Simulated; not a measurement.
Consider La2CoTe2S2, space group Immm.

```yaml
crystal:
  lattice:
    - [7.23382, -2.21905, 1.19541]
    - [7.23382, 2.21905, 1.19541]
    - [-3.48233, 0.00000, 5.10350]
  atoms:
    - { symbol: La, position: [0.16274, 0.16274, 0.66274] }
    - { symbol: La, position: [0.83726, 0.83726, 0.33726] }
    - { symbol: Co, position: [0.00000, 0.00000, 0.00000] }
    - { symbol: Te, position: [0.50000, 0.50000, 0.74402] }
    - { symbol: Te, position: [0.50000, 0.50000, 0.25598] }
    - { symbol: S, position: [0.79651, 0.79651, 0.79655] }
    - { symbol: S, position: [0.20349, 0.20349, 0.20345] }
```

Method: PBE with U = 4.55 eV on Co d; plane-wave spin-polarised DFT, collinear, default PAW files, self-consistent single point. Run with cutoff 420 eV, 6×6×6 k-mesh, Fermi-Dirac occupations, smearing width 0.1 eV, search for lower states off, initial order ferro +, supercell matrix ([1, 0, 0], [0, 1, 0], [0, 0, 1]), start orbitals matrices of the lowest run, PAW set soft 2, starting moments 0 0 3 0 0 0 0 μB. The run is spin-polarised. Functional: PBE with U = 4.55 eV on Co d. The program's own search for lower states was off in the run that this rests on. This state has no gap, for one spin at least. The compound is invented; its stability against other structures was not tested.

Question: Predict the site moment.

The site moments add up to 1.88 μB, near the cell's 1.96 μB; the rest lies between the atoms. Symmetry leaves 4 kinds of site among the 7 atoms, and equivalent atoms carry values of equal size. Of the site moment by atom, the largest in size is 1.86 μB, on Co3.

Site moment by atom:

```csv
atom,site moment (μB)
La1,0.02
La2,0.02
Co3,1.86
Te4,-0.01
Te5,-0.01
S6,0.00
S7,0.00
```

Run time: 62 s on 4 threads of Arm Neoverse V1, shared host (SCF, PBE+U, spin-polarised, La2CoTe2S2, 7 atoms, k-mesh 6×6×6, cutoff 420 eV).

[Logs and program files are shortened in this print: banners, set-up blocks, solver, clock and traceback lines can be left out without a mark of their own.]

[Logs are printed without paths, hosts, clocks, repeated set-up lines and the standing remarks that a program may print on its own settings, such as how far it seeks lower states.]

[Hosts, paths, dates, database ids (printed as entryN), source tags and the programs' standing remarks are cut or masked in the printed files.]

[Where a cell is said to come from a database of computed structures, the database is the Materials Project.]
